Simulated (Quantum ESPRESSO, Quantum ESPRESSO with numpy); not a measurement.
# Band extrema and thermoelectric coefficients of Si, part 5 of 5

How do electrons and holes move in Si? Find the band edges, their curvature and the transport coefficients against doping.

Quantum ESPRESSO 7.5; DFT PBEsol, scalar-relativistic, plane waves, GBRV ultrasoft pseudopotentials.

So far. Step 4 (Ground state): At this level the gap is 0.48 eV on the k-mesh of the self-consistent run, which can miss the band edges. Step 6 (Bands along a path): The path shows an indirect gap of 0.47 eV (valence top at Γ, conduction bottom between Γ and X). The least direct gap is 2.52 eV. The relaxed cell has a = 5.432 Å (conventional setting).

## (9) Effective masses

Central differences along 13 directions give the curvature at each extremum. Two step lengths are used, which the caption names.

bands.in

```
 &control
  verbosity = 'high'
    calculation='bands',
    prefix='x',
    outdir='./tmp',
    pseudo_dir='./pseudo',
 /
 &system
  nbnd = 12
    ibrav=0,
    nat=2,
    ntyp=1,
    ecutwfc=40.0,
    ecutrho=240.0,
    occupations='fixed',
 /
 &electrons
  diago_full_acc = .true.
  diago_thr_init = 1.0d-9
    conv_thr=1.0d-12,
    mixing_beta=0.7,
    electron_maxstep=100,
 /
ATOMIC_SPECIES
 Si     28.0850  Si.upf
CELL_PARAMETERS angstrom
     0.000000000    2.716060276    2.716060276
     2.716060276    0.000000000    2.716060276
     2.716060276    2.716060276    0.000000000
ATOMIC_POSITIONS crystal
 Si     0.000000000   0.000000000   0.000000000
 Si     0.250000000   0.250000000   0.250000000
K_POINTS crystal
 159
   0.000000000  0.422441539  0.422441539 1
   0.000000000  0.439732516  0.439732516 1
   0.017290977  0.422441539  0.439732516 1
   0.017290977  0.439732516  0.422441539 1
   0.012226567  0.434668106  0.446894673 1
  -0.012226567  0.434668106  0.422441539 1
   0.012226567  0.446894673  0.434668106 1
  -0.012226567  0.422441539  0.434668106 1
      [... 151 more points cut here ...]
```

Command:

```sh
$ OMP_NUM_THREADS=1 mpirun -n 4 pw.x -nk 4 -in bands.in > bands.out
```

What it wrote:

```text
[banner, memory and clock lines left out]
Program PWSCF v.7.5

     Atomic positions and unit cell read from directory:
     ./tmp/x.save/

     Message from routine setup:
     using ibrav=0 with symmetry is DISCOURAGED, use correct ibrav instead

     G-vector sticks info

     bravais-lattice index     =            0
     lattice parameter (alat)  =       7.2586  a.u.
     unit-cell volume          =     270.4237 (a.u.)^3
     number of atoms/cell      =            2
     number of atomic types    =            1
     number of electrons       =         8.00
     number of Kohn-Sham states=           12
     kinetic-energy cutoff     =      40.0000  Ry
     charge density cutoff     =     240.0000  Ry
     Exchange-correlation= SLA  PW   PSX  PSC
                           (   1   4  10   8   0   0   0)

     celldm(1)=   7.258607  celldm(2)=   0.000000  celldm(3)=   0.000000
     celldm(4)=   0.000000  celldm(5)=   0.000000  celldm(6)=   0.000000

     crystal axes: (cart. coord. in units of alat)
               a(1) = (   0.000000   0.707107   0.707107 )
               a(2) = (   0.707107   0.000000   0.707107 )
               a(3) = (   0.707107   0.707107   0.000000 )

     reciprocal axes: (cart. coord. in units 2 pi/alat)
               b(1) = ( -0.707107  0.707107  0.707107 )
               b(2) = (  0.707107 -0.707107  0.707107 )
               b(3) = (  0.707107  0.707107 -0.707107 )

     PseudoPot. # 1 for Si read from file:
     ./pseudo/Si.upf
     Pseudo is Ultrasoft + core correction, Zval =  4.0
     Using radial grid of  899 points,  6 beta functions with:
                l(1) =   0
                l(2) =   0
                l(3) =   1
                l(4) =   1
                l(5) =   2
                l(6) =   2
     Q(r) pseudized with  8 coefficients,  rinner =    0.900   0.900   0.900
                                                       0.900   0.900

     atomic species   valence    mass     pseudopotential
     Si                4.00    28.08500     Si( 1.00)

     48 Sym. Ops., with inversion, found (24 have fractional translation)

   Cartesian axes

     site n.     atom                  positions (alat units)
         1        Si     tau(   1) = (   0.0000000   0.0000000   0.0000000  )
         2        Si     tau(   2) = (   0.3535534   0.3535534   0.3535534  )

   Crystallographic axes

     site n.     atom                  positions (cryst. coord.)
         1        Si     tau(   1) = (  0.0000000  0.0000000  0.0000000  )
         2        Si     tau(   2) = (  0.2500000  0.2500000  0.2500000  )

     number of k points=   159
                       cart. coord. in units 2pi/alat
        k(    1) = (   0.5974226  -0.0000000   0.0000000), wk =   0.0125786
        k(    2) = (   0.6218757  -0.0000000   0.0000000), wk =   0.0125786
        k(    3) = (   0.5974226   0.0244531  -0.0000000), wk =   0.0125786
        k(    4) = (   0.5974226  -0.0000000   0.0244531), wk =   0.0125786
        k(    5) = (   0.6147135   0.0172910  -0.0000000), wk =   0.0125786
        k(    6) = (   0.6147135  -0.0172910   0.0000000), wk =   0.0125786
        [...]

                       cryst. coord.
        k(    1) = (   0.0000000   0.4224415   0.4224415), wk =   0.0125786
        k(    2) = (  -0.0000000   0.4397325   0.4397325), wk =   0.0125786
        k(    3) = (   0.0172910   0.4224415   0.4397325), wk =   0.0125786
        k(    4) = (   0.0172910   0.4397325   0.4224415), wk =   0.0125786
        k(    5) = (   0.0122266   0.4346681   0.4468947), wk =   0.0125786
        k(    6) = (  -0.0122266   0.4346681   0.4224415), wk =   0.0125786
        [...]

     Dense  grid:    16889 G-vectors     FFT dimensions: (  36,  36,  36)

     Smooth grid:     9305 G-vectors     FFT dimensions: (  32,  32,  32)

     Dynamical RAM for                 wfc:       0.21 MB

     Dynamical RAM for     wfc (w. buffer):       0.21 MB

     Dynamical RAM for           str. fact:       0.26 MB

     Dynamical RAM for           local pot:       0.00 MB

     Dynamical RAM for          nlocal pot:       0.63 MB

     Dynamical RAM for                qrad:       1.24 MB

     Dynamical RAM for          rho,v,vnew:       1.84 MB

     Dynamical RAM for           G-vectors:       1.04 MB

     Dynamical RAM for          h,s,v(r/c):       0.03 MB

     Dynamical RAM for          <psi|beta>:       0.01 MB

     Dynamical RAM for                 psi:       0.42 MB

     Dynamical RAM for                hpsi:       0.42 MB

     Dynamical RAM for                spsi:       0.42 MB

     Dynamical RAM for      wfcinit/wfcrot:       0.43 MB

     Dynamical RAM for           addusdens:      12.30 MB

     The potential is recalculated from file :
     ./tmp/x.save/charge-density

     Starting wfcs are    8 randomized atomic wfcs +    4 random wfcs

     Band Structure Calculation
     Davidson diagonalization with overlap

     Computing kpt #:     1  of    40 on this pool

     Computing kpt #:     2  of    40 on this pool

     Computing kpt #:     3  of    40 on this pool

     Computing kpt #:     4  of    40 on this pool

     Computing kpt #:     5  of    40 on this pool

     Computing kpt #:     6  of    40 on this pool

     Computing kpt #:     7  of    40 on this pool

     Computing kpt #:     8  of    40 on this pool

     Computing kpt #:     9  of    40 on this pool

     Computing kpt #:    10  of    40 on this pool

     Computing kpt #:    11  of    40 on this pool

     Computing kpt #:    12  of    40 on this pool

     Computing kpt #:    13  of    40 on this pool

     Computing kpt #:    14  of    40 on this pool

     Computing kpt #:    15  of    40 on this pool

     Computing kpt #:    16  of    40 on this pool

[...]
Computing kpt #:    33  of    40 on this pool

     Computing kpt #:    34  of    40 on this pool

     Computing kpt #:    35  of    40 on this pool

     Computing kpt #:    36  of    40 on this pool

     Computing kpt #:    37  of    40 on this pool

     Computing kpt #:    38  of    40 on this pool

     Computing kpt #:    39  of    40 on this pool

     Computing kpt #:    40  of    40 on this pool

     ethr =  1.00E-09,  avg # of iterations = 42.9

     End of band structure calculation

          k = 0.5974-0.0000 0.0000 (  1154 PWs)   bands (ev):

    -2.8230  -0.4276   3.3628   3.3628   6.6049   7.1604  15.0259  15.0259
    17.2697  17.7304  18.2569  18.2569

          k = 0.6219-0.0000 0.0000 (  1154 PWs)   bands (ev):

    -2.5824  -0.7175   3.3251   3.3251   6.6115   7.0406  15.3481  15.3481
    17.5540  17.9297  17.9297  18.0573

          k = 0.5974 0.0245-0.0000 (  1154 PWs)   bands (ev):

    -2.8196  -0.4287   3.3423   3.3519   6.6370   7.1871  14.9335  15.0258
    17.3105  17.7628  18.1210  18.2785

          k = 0.5974-0.0000 0.0245 (  1154 PWs)   bands (ev):

    -2.8196  -0.4287   3.3423   3.3519   6.6370   7.1871  14.9335  15.0258
    17.3105  17.7628  18.1210  18.2785

     [... levels at further points cut ...]
          k = 0.0106-0.0106-0.0106 (  1157 PWs)   bands (ev):

    -5.8400   6.1033   6.1342   6.1342   8.6676   8.6676   8.6700   9.4593
    13.8291  13.8291  13.8628  17.2279

     XML data file, pseudopotentials, collected wavefunctions
```

Run time: 7.5 s. Hardware: 4 MPI ranks of Arm Neoverse V1, shared host; peak memory 0.09 GiB.

This step gave:

| Item | Value |
| --- | --- |
| gap | 0.4655 eV |
| least direct gap at the extrema | 2.521 eV |

Principal masses from central differences at 0.008 and 0.03 1/Å; none where several bands meet, where no mass tensor could be fitted or where the gap at the point is too small for a parabola; 0.04 and 0.08 1/Å away from Γ, extrapolated to zero step, since the plane-wave count jumps with k. Band extrema:

```csv
band,point,k1,k2,k3,valleys in the zone,degeneracy,E - E_VBM (eV),direct gap there (eV),m1 (m_e),m2 (m_e),m3 (m_e),DOS mass of one valley (m_e),conductivity mass (m_e),non-parabolicity (1/eV)
conduction,Γ-X 0.84,0,0.4224,0.4224,6,1,0.4655,3.242,0.189,0.189,0.941,0.323,0.258,-
conduction,L,0,0,0.5,4,1,1.462,2.666,0.125,0.125,1.82,0.306,0.182,-
valence,Γ,0,0,0,1,3,0,2.521,-,-,-,-,-,-
```

Cartesian directions of the cell. Directional masses, by row:

```csv
band,point,branch from the edge,offset from the edge (eV),m along 100 (m_e),m along 010 (m_e),m along 001 (m_e),m along 110 (m_e),m along 101 (m_e),m along 011 (m_e),m along 111 (m_e)
conduction,Γ-X 0.84,1,0,0.947,0.189,0.189,0.315,0.315,0.189,0.257
conduction,L,1,0,0.182,0.182,0.182,0.331,0.126,0.126,0.14
valence,Γ,1,0,0.26,0.26,0.26,2.7,2.7,2.7,0.656
valence,Γ,2,0,0.26,0.26,0.26,0.26,0.26,0.26,0.656
valence,Γ,3,0,0.166,0.166,0.166,0.105,0.105,0.105,0.0936
```

Band alignment, in eV, zero at the valence-band maximum:

```csv
,energy (eV)
conduction Γ-X 0.84,0.47
conduction L,1.46
valence Γ,0.00
valence Γ,0.00
valence Γ,0.00
```

The refined gap is 0.466 eV, 11 meV under the value on the ground-state mesh, which misses an extremum. The valence top is threefold here, which spin–orbit coupling would split.

## (10) Boltzmann transport at constant relaxation time

The bands are interpolated by star functions and summed on a fine mesh. With rigid bands and one relaxation time τ, the Seebeck coefficient is free of τ and the conductivities scale with it.

This step: DFT PBEsol, scalar-relativistic, plane waves, GBRV ultrasoft pseudopotentials (Quantum ESPRESSO with numpy post-processing).

Numbers from this step:

```
hole density-of-states mass at 300 K     : 0.96 m_e, all valleys
electron density-of-states mass at 300 K : 1.07 m_e, all valleys; rough where light
gap used                                 : 0.4655 eV
```

Rigid bands, constant relaxation time; rows that the mesh does not resolve are left out; x, y and z agree. Transport, by row, the first 40 of 48 rows:

```csv
T (K),"doping (cm^-3, + holes)",mu - E_VBM (eV),S x (uV/K),sigma/tau x (1/(Ω m s)),kappa_e/tau x (W/(m K s)),S² sigma/tau x (W/(m K² s)),"R_H, B along z (cm³/C)",Lorenz number (1e-8 V²/K²),conductivity mass (m_e),minority/majority carriers,mean S with tau ~ 1/DOS (uV/K)
300,-1.00e21,0.7295,-46.9,8.15e19,5.73e14,1.79e11,-0.00382,2.35,0.346,1.30e-14,-30.9
300,-3.00e20,0.599,-80.6,2.69e19,1.90e14,1.74e11,-0.0156,2.35,0.315,6.80e-12,-36.1
300,-1.00e20,0.5258,-135.1,9.63e18,6.03e13,1.76e11,-0.0521,2.09,0.293,3.50e-10,-93.1
300,-3.00e19,0.4758,-224.2,2.96e18,1.68e13,1.49e11,-0.178,1.89,0.286,8.00e-9,-184
300,-1.00e19,0.4419,-315,9.90e17,5.42e12,9.83e10,-0.536,1.82,0.285,8.90e-8,-274.8
300,-3.00e18,0.4089,-417.5,2.98e17,1.61e12,5.19e10,-1.79,1.8,0.284,1.10e-6,-377.1
300,-1.00e18,0.3799,-511.8,9.92e16,5.34e11,2.60e10,-5.36,1.79,0.284,9.80e-6,-471.4
300,-1.00e17,0.3202,-708.1,9.94e15,6.47e10,4.99e9,-53.4,2.17,0.284,9.90e-4,-667.4
300,1.00e17,0.1412,722.5,9.30e15,6.99e10,4.86e9,62,2.51,0.303,9.90e-4,632.5
300,1.00e18,0.0814,526.6,9.30e16,5.78e11,2.58e10,6.21,2.07,0.303,9.80e-6,436.4
300,3.00e18,0.0523,432.8,2.80e17,1.73e12,5.25e10,2.06,2.06,0.302,1.10e-6,343.2
300,1.00e19,0.0189,331.8,9.44e17,5.73e12,1.04e11,0.611,2.02,0.299,8.70e-8,244.7
300,3.00e19,-0.0153,243.8,2.89e18,1.68e13,1.72e11,0.198,1.94,0.292,7.70e-9,166.2
300,1.00e20,-0.0622,152.9,9.80e18,5.43e13,2.29e11,0.0555,1.85,0.288,3.80e-10,109.6
300,3.00e20,-0.1303,76,2.82e19,1.73e14,1.63e11,0.017,2.04,0.3,9.10e-12,60.8
300,1.00e21,-0.2892,33.5,7.91e19,5.74e14,8.90e10,0.00461,2.42,0.356,5.80e-15,14.5
600,-1.00e21,0.7203,-88.2,8.10e19,1.09e15,6.30e11,-0.00382,2.24,0.348,7.40e-8,-55
600,-3.00e20,0.5764,-149.7,2.60e19,3.41e14,5.83e11,-0.0148,2.18,0.325,4.00e-6,-91.6
600,-1.00e20,0.489,-223.9,9.05e18,1.14e14,4.54e11,-0.0478,2.1,0.311,6.50e-5,-163.3
600,-3.00e19,0.4148,-318.7,2.77e18,3.59e13,2.81e11,-0.163,2.16,0.306,9.10e-4,-258.7
600,-1.00e19,0.3548,-401,9.41e17,1.86e13,1.51e11,-0.477,3.3,0.302,0.0086,-341.9
600,-3.00e18,0.2954,-412.1,3.29e17,2.53e13,5.59e10,-1.17,12.8,-,0.084,-359.6
600,-1.00e18,0.2572,-240.7,1.99e17,3.78e13,1.16e10,-1,31.6,-,0.36,-207.9
600,-1.00e17,0.2338,-25.2,1.77e17,4.20e13,1.13e8,0.00344,39.6,-,0.9,-16
600,1.00e17,0.2283,30.3,1.77e17,4.20e13,1.63e8,0.291,39.5,-,0.9,33.2
600,1.00e18,0.2049,245,2.00e17,3.76e13,1.20e10,1.26,31.3,-,0.36,222.2
600,3.00e18,0.1667,414.7,3.31e17,2.47e13,5.69e10,1.31,12.5,-,0.084,367.3
600,1.00e19,0.1074,402.4,9.48e17,1.68e13,1.54e11,0.526,2.95,0.3,0.0086,347.4
600,3.00e19,0.0476,318.9,2.80e18,3.04e13,2.85e11,0.179,1.81,0.302,9.10e-4,266.7
600,1.00e20,-0.0262,219.5,9.25e18,9.58e13,4.46e11,0.0526,1.73,0.305,6.60e-5,177.4
600,3.00e20,-0.1147,134,2.67e19,3.04e14,4.80e11,0.0167,1.89,0.316,4.00e-6,102.5
600,1.00e21,-0.2806,68.1,7.84e19,1.07e15,3.64e11,0.00464,2.27,0.359,4.80e-8,36.6
900,-1.00e21,0.7035,-123.6,8.04e19,1.56e15,1.23e12,-0.00377,2.15,0.35,1.90e-5,-81
900,-3.00e20,0.541,-199.8,2.53e19,4.89e14,1.01e12,-0.014,2.14,0.334,5.20e-4,-138.4
900,-1.00e20,0.433,-276.9,8.76e18,2.09e14,6.71e11,-0.0432,2.66,0.324,0.0062,-210.8
900,-3.00e19,0.3361,-314.5,3.00e18,2.07e14,2.97e11,-0.113,7.67,-,0.068,-249.6
900,-1.00e19,0.2739,-202.5,1.73e18,3.01e14,7.10e10,-0.107,19.3,-,0.33,-151
900,-3.00e18,0.2436,-73.8,1.52e18,3.35e14,8.29e9,-0.0276,24.5,-,0.7,-39.4
900,-1.00e18,0.2345,-28.4,1.50e18,3.39e14,1.21e9,0.00479,25.1,-,0.89,-0.7
900,-1.00e17,0.2303,-7.5,1.50e18,3.39e14,83600000,0.0198,25.1,-,0.99,17
```

Mean of the diagonal. Table of Seebeck coefficient by p-type doping:

```csv
p-type doping (cm^-3),300 K (μV/K),600 K (μV/K),900 K (μV/K)
1.0e17,722,30.3,-2.8
1.0e18,527,245,18.1
3.0e18,433,415,63.4
1.0e19,332,402,191
3.0e19,244,319,300
1.0e20,153,220,259
3.0e20,76,134,177
1.0e21,33.5,68.1,99.8
```

The density of states by energy, zero at the valence-band maximum; read off at these points:

```csv
energy (eV),density of states (states/eV/cell)
-1.50,1.30
-1.40,1.22
-1.32,1.21
-1.30,1.06
-1.24,1.17
-1.20,1.09
-1.10,0.798
-1.00,0.649
-0.90,0.603
-0.80,0.479
-0.70,0.461
-0.60,0.393
-0.50,0.316
-0.40,0.275
-0.30,0.194
-0.20,0.173
-0.10,0.137
0.00,0.009
0.10,0
0.20,0
0.30,0
0.40,0
0.50,0.06
0.60,0.156
0.70,0.299
0.80,0.307
0.90,0.396
1.00,0.44
1.10,0.498
1.20,0.491
1.30,0.585
1.40,0.623
1.50,0.758
1.60,0.827
1.70,0.959
1.80,0.986
1.84,1.17
1.90,1.09
1.94,1.17
```

The hot, lightly doped rows show conduction by both carriers. Its onset is set by the gap, which a semilocal level does not get right.

Settings: bands on 18×18×18 points, 1247 star functions (5 a point), sums on 108×108×108; no shift of the gap.

The thermal density-of-states mass of electrons, 1.1 mₑ, agrees with 1.1 mₑ from the curvature and the valley count.

## (11) Summary of results

```json
{"gap": "0.466 eV, indirect", "valence-band maximum": "Γ", "conduction-band minimum": "Γ–X at 0.84", "electron masses (mₑ)": "0.189, 0.189, 0.941", "electron valleys": "6", "hole masses along [100], from the top branch down (mₑ)": "0.26, 0.26, 0.166", "hole masses along [111], from the top branch down (mₑ)": "0.656, 0.656, 0.0936", "Seebeck coefficient at 300 K, n-type 1e19 cm⁻³ (x, y, z)": "-315, -315, -315 µV/K", "Seebeck coefficient at 300 K, p-type 1e19 cm⁻³ (x, y, z)": "332, 332, 332 µV/K"}
```

What this shows: Si has an indirect gap of 0.47 eV at this level, from Γ to Γ–X at 0.84, with conductivity masses of 0.26 mₑ (from the curvature) for electrons and 0.30 mₑ (thermal average) for holes. The conduction valley is strongly anisotropic: its heaviest mass is 5.0 times its lightest. The valence top is 3-fold degenerate, so holes have several branches whose masses depend on direction. At 1e20 cm⁻³ and 300 K the power factor over τ is larger for holes, by a factor of 1.3; equal relaxation times are assumed, which favours heavy bands. At low doping and high temperature, carriers excited across this gap cut the Seebeck coefficient and raise the Lorenz number. Between 1e17 and 1e18 cm⁻³ the Seebeck coefficient of holes falls by 196 µV/K, the (k/e) ln 10 = 198 µV/K a decade of a non-degenerate gas. Semilocal functionals usually give gaps that are too small, and light masses that are too light along with them. Without spin–orbit coupling the valence top is threefold; the coupling would split off one band and change the heavy-hole masses.

Comparison with the measured values:

| quantity | measured | PBEsol GBRV ultrasoft, Quantum ESPRESSO |
| --- | --- | --- |
| band gap (least gap) (eV) | 1.12 | 0.47 (-0.65 eV) |

Measured values from pmc:6179974 (2018).

Verdict: The band gap is off by -0.65 eV: a clear miss. Local and semilocal functionals usually give gaps below the measured ones. An optical gap can lie under the band gap by the exciton's binding. Zero-point and thermal motion shift the measured gap.

[Launcher and loader lines and one remark on files are left out of these logs.]

[Logs are printed without paths, hosts, clocks, repeated set-up lines and the standing remarks that a program may print on its own settings, such as how far it seeks lower states.]

[Hosts, paths, dates, database ids (printed as entryN), source tags and the programs' standing remarks are cut or masked in the printed files.]
